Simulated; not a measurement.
## K_i (8-fold void) in KBr (Fm-3m): charge-transition levels and formation energies

Aim: at which Fermi levels does K_i (8-fold void) in KBr (Fm-3m) change its charge? The model is a cell of 54 host atoms with 1 K put in.

Calculated with an electronic-structure code; place-levels on HSE06 runs: charge-transition levels and formation energies with image-charge correction and potential alignment at the atomic sites; PAW set soft_1.

In doubt: a hybrid run on one k-point (in some of the runs), which bears on gaps, levels and energies.

**1. The starting structure**

The cell holds 55 atoms: 28 K and 27 Br. Cell: a = 13.895 Å, b = 13.895 Å, c = 13.895 Å, α = 60.0°, β = 60.0°, γ = 60.0°. It derives from KBr (space group Fm-3m). Nearest the centre at fractional (0.083, 0.750, 0.750): K55 at 0.00 Å, Br54 at 2.84 Å, K17 at 2.84 Å, K13 at 2.84 Å, Br12 at 2.84 Å, K5 at 2.84 Å, Br16 at 2.84 Å, K35 at 2.84 Å.

Coordinates:

```xyz
55
Lattice="0.0000 9.8249 9.8249 9.8249 0.0000 9.8249 9.8249 9.8249 0.0000" Properties=species:S:1:pos:R:3 pbc="T T T"
K     0.0000    0.0000    0.0000
Br    3.2750    3.2750    3.2750
K     3.2750    3.2750    0.0000
Br    6.5499    6.5499    3.2750
K     6.5499    6.5499    0.0000
Br    9.8249    9.8249    3.2750
K     3.2750    0.0000    3.2750
Br    6.5499    3.2750    6.5499
K     6.5499    3.2750    3.2750
Br    9.8249    6.5499    6.5499
K     9.8249    6.5499    3.2750
Br   13.0999    9.8249    6.5499
K     6.5499    0.0000    6.5499
Br    9.8249    3.2750    9.8249
K     9.8249    3.2750    6.5499
Br   13.0999    6.5499    9.8249
K    13.0999    6.5499    6.5499
Br   16.3748    9.8249    9.8249
K     0.0000    3.2750    3.2750
Br    3.2750    6.5499    6.5499
K     3.2750    6.5499    3.2750
Br    6.5499    9.8249    6.5499
K     6.5499    9.8249    3.2750
Br    9.8249   13.0999    6.5499
K     3.2750    3.2750    6.5499
Br    6.5499    6.5499    9.8249
K     6.5499    6.5499    6.5499
Br    9.8249    9.8249    9.8249
K     9.8249    9.8249    6.5499
Br   13.0999   13.0999    9.8249
K     6.5499    3.2750    9.8249
Br    9.8249    6.5499   13.0999
K     9.8249    6.5499    9.8249
Br   13.0999    9.8249   13.0999
K    13.0999    9.8249    9.8249
Br   16.3748   13.0999   13.0999
K     0.0000    6.5499    6.5499
Br    3.2750    9.8249    9.8249
K     3.2750    9.8249    6.5499
Br    6.5499   13.0999    9.8249
K     6.5499   13.0999    6.5499
Br    9.8249   16.3748    9.8249
K     3.2750    6.5499    9.8249
Br    6.5499    9.8249   13.0999
K     6.5499    9.8249    9.8249
Br    9.8249   13.0999   13.0999
K     9.8249   13.0999    9.8249
Br   13.0999   16.3748   13.0999
K     6.5499    6.5499   13.0999
Br    9.8249    9.8249   16.3748
K     9.8249    9.8249   13.0999
Br   13.0999   13.0999   16.3748
K    13.0999   13.0999   13.0999
Br   16.3748   16.3748   16.3748
K    14.7373    8.1874    8.1874
```

Known beforehand: the electronic dielectric constant, 2.62, and the static one, 5.31, from a response run on this crystal (DFPT, PBEsol) at that run's own cell.

The cell's shortest repeat is 13.9 Å.

**2. Charge states**

A transition level is the Fermi level at which two charge states cost the same, so each charge needs its own total energy, at its own relaxed structure.

Random displacements of about 0.05 Å break the site symmetry at the start, so that the relaxation can reach a distorted minimum if there is one. Forces are taken at one point at (¼, ¼, ¼). The cell holds 1 electron more than the neutral one, with a uniform background that keeps it neutral on the whole.

One of the inputs; charge, spin and start change from state to state.

The input, qm1.relax/input.yaml:

```yaml
crystal:
  lattice:
    - [0.0, 3.27496591, 3.27496591]
    - [3.27496591, 0.0, 3.27496591]
    - [3.27496591, 3.27496591, 0.0]
  atoms:
    - { symbol: K, position: [0.0, 0.0, 0.0] }
    - { symbol: Br, position: [0.5, 0.5, 0.5] }
  supercell: [3, 3, 3]
  defects: [{ interstitial: { symbol: K, position: [0.083333, 0.75, 0.75] } }]
total_charge: -1
basis:
  ecutwfc: 420
  xc_grid: 2
hamiltonian:
  xc: pbesol
  pseudopotentials: { kind: paw, paw: { folder: soft_1 }, xc_functional: pbe }
kpoints:
  mp_grid: { grid: [1, 1, 1], shift: [0.25, 0.25, 0.25] }
scf:
  occupations: { method: fixed }
  max_iter: 60
output:
  forces: true
  charged_corrections:
    epsilon: 2.62
    static_epsilon: 5.31
    defect_position: [0.083333, 0.75, 0.75]
relax:
  f_tol: 0.02
  max_steps: 60
  random_displacement: { amplitude: 0.05, seed: 921 }
checkpoint:
  write: "../qm1.relax.run"
  compress: false
  write_wavefunctions: true
  write_every: 100000
```

On the command line:

```console
> dft run input.yaml --threads 4 --pin off --max-ram 14131MiB --backend cpu --events-out ev --progress --plain --runs-dir out
```

Exact exchange opens the gap and lessens the self-interaction that spreads bound carriers; this run is a single point that starts from the saved hybrid relaxation.

The run of this state that the levels use, under HSE06:

The input, qm1.hybq/input.yaml:

```yaml
crystal:
  checkpoint: "../qm1.hrelax.run"
  host: checkpoint
total_charge: -1
basis:
  ecutwfc: 420
  xc_grid: 2
hamiltonian:
  xc: hse06
  pseudopotentials: { kind: paw, paw: { folder: soft_1 } }
kpoints:
  mp_grid: { grid: [1, 1, 1], shift: [0.25, 0.25, 0.25] }
scf:
  occupations: { method: fixed }
  max_iter: 60
output:
  forces: true
  charged_corrections:
    epsilon: 2.62
    static_epsilon: 5.31
    defect_position: [0.083333, 0.75, 0.75]
  eigenvalues: true
  eigenstates: { localisation: true }
  populations: true
checkpoint:
  read: "../qm1.hrelax.run"
  write: "../qm1.hybq.run"
  compress: false
  write_wavefunctions: false
  write_every: 100000
```

Relaxations under PBEsol at one point at (¼, ¼, ¼); times on 4 threads of Arm Neoverse V2, shared host:

```
charge  moment (μB)  occupations    outcome  steps  largest displacement against the far atoms (Å)     time
    −1            0        fixed  converged      5                                            0.46     93 s
     0            1        fixed  converged      5                                            0.45  3.1 min
    +1            0        fixed  converged      5                                            0.46     90 s
```

Relaxations under HSE06 at the zone centre alone; times on 4 threads of Arm Neoverse V2, shared host:

```
charge  moment (μB)  occupations    outcome  steps  largest displacement against the far atoms (Å)     time
    −1            0        fixed  converged      1                                            0.46  2.6 min
     0            1        fixed  converged      1                                            0.45  5.3 min
    +1            0        fixed  converged      1                                            0.46  2.4 min
```

Single points under HSE06 at one point at (¼, ¼, ¼); times on 4 threads of Arm Neoverse V2, shared host:

```
charge  moment (μB)  occupations    outcome     time
    −1            0        fixed  converged  7.8 min
     0            1        fixed  converged   15 min
    +1            0        fixed  converged  6.7 min
```

Distances (Å) from K55 to the nearest atoms after relaxation with PBEsol:

| charge | moment (μB) | 1. | 2. | 3. | 4. | 5. | 6. |
| --- | --- | --- | --- | --- | --- | --- | --- |
| −1 | 0 | Br 2.97 | Br 2.97 | Br 2.97 | Br 2.97 | K 3.29 | K 3.29 |
| 0 | 1 | Br 2.96 | Br 2.96 | Br 2.96 | Br 2.96 | K 3.27 | K 3.28 |
| +1 | 0 | Br 2.95 | Br 2.95 | Br 2.95 | Br 2.95 | K 3.28 | K 3.28 |

**3. Levels against the band edges, HSE06**

A charged cell interacts with its images and the background, and its potential has another zero than the host's. place-levels removes the first by a point-charge model, screened by the static dielectric constant since the ions have relaxed around the charge, and the second by comparing potentials at atoms far from the defect.

The host is a run of the defect-free crystal in the same cutoffs, grids and k-points, so that basis and sampling errors cancel in part in the differences. The host is run in a cell of 2 atoms on a matching mesh. Its band edges are searched through the zone by a band path, so the gap is smaller than, or equal to, that on the mesh. Chemical potentials are energies per atom of K (bcc), run with the same functional and cutoff.

The input, levels.hybq.yaml:

```yaml
host:
  run: host.hybq.run
states: [qm1.hybq.run, q0_M1.hybq.run, qp1.hybq.run]
geometry_from:
  qm1.hybq.run: qm1.hrelax.run
  q0_M1.hybq.run: q0_M1.hrelax.run
  qp1.hybq.run: qp1.hrelax.run
chemical_potentials:
  K:
    energy: -1538.632872
    dataset: <sha256 of the dataset>
```

On the command line:

```console
> dft place-levels levels.hybq.yaml -- --threads 4 --pin off --max-ram 14131MiB
```

Numbers of over 12 decimals in the logs are rounded to 6 here.

Output:

```text
[... repeated set-up lines and file paths are left out, and long positions are rounded to six places ...]
(+1/0) 5.396 eV above the valence edge, 0.271 eV under the conduction edge
(0/-1) 5.697 eV above the valence edge (+5.825 eV without the band-filling correction), in the conduction band
formation energy of charge +1: -2.888 eV with the Fermi level at the valence edge
formation energy of charge 0: +2.508 eV with the Fermi level at the valence edge
formation energy of charge -1: +8.205 eV with the Fermi level at the valence edge
  edges by hse06, gap 5.667 eV; the host is sampled to repeats of 13.89 Å
  the defect's cells are sampled to repeats of 13.89 Å, like sampling
  charge +1: -118381.7627 eV with its correction of +0.484 eV, at epsilon 5.31, aligned at sites: +0.1679 eV, mean over 22 atomic sites at or beyond 6.95 Å from the defect at [0.0833, 0.7500, 0.7500], with +0.000000 for the charge's moments and without [...]
  charge 0: +0.000 eV for its dipole among its images, +0.000 omitted
  charge -1: -118369.7876 eV with its correction of -0.013 eV, at epsilon 5.31, aligned at sites: +0.3295 eV, mean over 22 atomic sites at or beyond 6.95 Å from the defect at [0.0833, 0.7500, 0.7500], with +0.000000 for the charge's moments and without [...]
  of the host: (host) hybrid's levels can ripple along a path where its exchange mesh is coarse, and an extremum then takes the crest, of which none of its warnings tells: converge the edges in the exchange mesh (kpoints.mp_grid)
  of states[2] (qp1.hybq.run): how wide its charge is, is not read beside other atoms or cores, and a band state would take no correction. [...]
  of states[1] (q0_M1.hybq.run): its alignment with the host at atomic sites is doubtful: the mean over the far sites moves by -0.0525 eV from their farther parts to their nearer, more than 0.05 eV. [...]
  of states[0] (qm1.hybq.run): how wide its charge is, is not read beside other atoms or cores, and a band state would take no correction. [...]
```

Elapsed: 0.16 s, on 4 threads of Arm Neoverse V2, shared host.

Levels between the charges placed, in eV above the valence top:

|  | gap (eV) | (+1/0) | (0/−1) |
| --- | --- | --- | --- |
| HSE06 | 5.67 | 5.40 | 5.70 |

Corrections by state:

| charge | moment (μB) | image terms and alignment (eV) | band filling (eV) | ε used | over the lowest of its charge, as the program ranks them, band filling apart (eV) |
| --- | --- | --- | --- | --- | --- |
| +1 | 0.0 | 0.484 | - | 5.31 | 0.000 |
| 0 | 1.0 | 0.000 | - | - | 0.000 |
| −1 | 0.0 | -0.013 | -0.128 | 5.31 | 0.000 |

From the program's caveats on the states, each cut to its opening words:

- charge +1, −1: how wide its charge is, is not read beside other atoms or cores, and a band state would take no correction
- charge +1: its displacements don't fall off away from the defect: farther atoms stand 0.038 Å off the host's places
- charge 0 (1 μB): its alignment with the host at atomic sites is doubtful: the mean over the far sites moves by -0.0525 eV from their farther parts to their nearer, more than [...]
- charge 0 (1 μB): its displacements don't fall off away from the defect: farther atoms stand 0.037 Å off the host's places
- charge 0 (1 μB), −1: flagged: gap may close across zone
- charge 0 (1 μB): flagged: stability check not made
- charge −1: a band-filling correction moves a carrier to the host's band edge, which changes its energy by -0.128 eV
- charge −1: its alignment with the host at atomic sites is doubtful: the mean over the far sites moves by -0.0818 eV from their farther parts to their nearer, more than [...]
- charge −1: its displacements don't fall off away from the defect: farther atoms stand 0.043 Å off the host's places

The host's formation energy from the elements is -1.930 eV per atom; it sets how far the chemical potentials can move.

Limit set by the element alone; other compounds of these elements are not counted. Chemical potentials from the elements' reference states: Br 0.00 eV, K -3.86 eV. Formation energies (Br-rich), with the Fermi level at the valence top and at the conduction bottom (gap 5.67 eV):

```
charge  at valence top (eV)  at conduction bottom (eV)  correction included (eV)
    +1                 0.97                       6.64                      0.48
     0                 6.37                       6.37                      0.00
    −1                12.07                       6.40                     -0.14
```

(Fermi level (eV), lowest formation energy (eV)): (0.00, 0.97), (0.51, 1.49), (1.03, 2.00), (1.54, 2.52), (2.06, 3.03), (2.57, 3.55), (3.09, 4.07), (3.61, 4.58), (4.12, 5.10), (4.64, 5.61), (5.15, 6.12), (5.67, 6.37)

Limit set by the element alone; other compounds of these elements are not counted. Chemical potentials from the elements' reference states: K 0.00 eV, Br -3.86 eV. Formation energies (K-rich), with the Fermi level at the valence top and at the conduction bottom (gap 5.67 eV):

```
charge  at valence top (eV)  at conduction bottom (eV)  correction included (eV)
    +1                -2.89                       2.78                      0.48
     0                 2.51                       2.51                      0.00
    −1                 8.20                       2.54                     -0.14
```

(Fermi level (eV), lowest formation energy (eV)): (0.00, -2.89), (0.51, -2.37), (1.03, -1.86), (1.54, -1.34), (2.06, -0.83), (2.57, -0.31), (3.09, 0.21), (3.61, 0.72), (4.12, 1.23), (4.64, 1.75), (5.15, 2.26), (5.67, 2.51)

**4. Summary of results**

```json
{"gap of the host": "5.67 eV (HSE06)", "level (plus 1/0)": "5.40 eV above the valence top", "level (0/minus 1)": "5.70 eV above the valence top, past the conduction bottom (5.83 eV above the valence top without the band-filling term)", "lowest of the charges placed, just above the valence top (0.02 eV)": "+1", "lowest of the charges placed, just below the conduction bottom (0.02 eV)": "0", "lowest formation energy at mid-gap of the charges run, Br-rich": "3.81 eV", "lowest formation energy at mid-gap of the charges run, K-rich": "-0.05 eV"}
```

In words: Of the charges placed (−1, 0 and +1), the lowest changes at 5.40 eV (+1/0) above the valence top, in a gap of 5.67 eV. (+1/0) lies nearer to a band edge than the share of the finite-size correction in it (0.48 eV), and that correction holds for a localised charge alone. Charges above +1 were not placed, so these runs say nothing of levels that involve them. States placed: +1 at 0 μB; 0 at 1 μB; −1 at 0 μB. Other spin states or structures, where not listed, weren't placed. The program finds carriers beyond a band edge of the host and adds a band-filling term at charge −1 (-0.13 eV); steps to such a charge show no bound level, and a defect level inside a band would be read the same way. The program doubts the alignment of potentials for at least one state, a sign that the cell is small. Limits: one k-point off the zone centre stands for the whole zone.

[Logs are printed without paths, hosts, clocks, repeated set-up lines and the standing remarks that a program may print on its own settings, such as how far it seeks lower states.]

[Hosts, paths, dates, database ids (printed as entryN), source tags and the programs' standing remarks are cut or masked in the printed files.]

[Where a table of states has a column of steps, it counts the stored structures, which are thinned; the runs took as many ionic steps or more.]

[A defect's name tells the site on which it was built; relaxed atoms can leave that site.]

[For some hosts the program warned that the k-mesh of the response run may be too coarse for force constants and the static dielectric constant; such warnings are not shown here.]
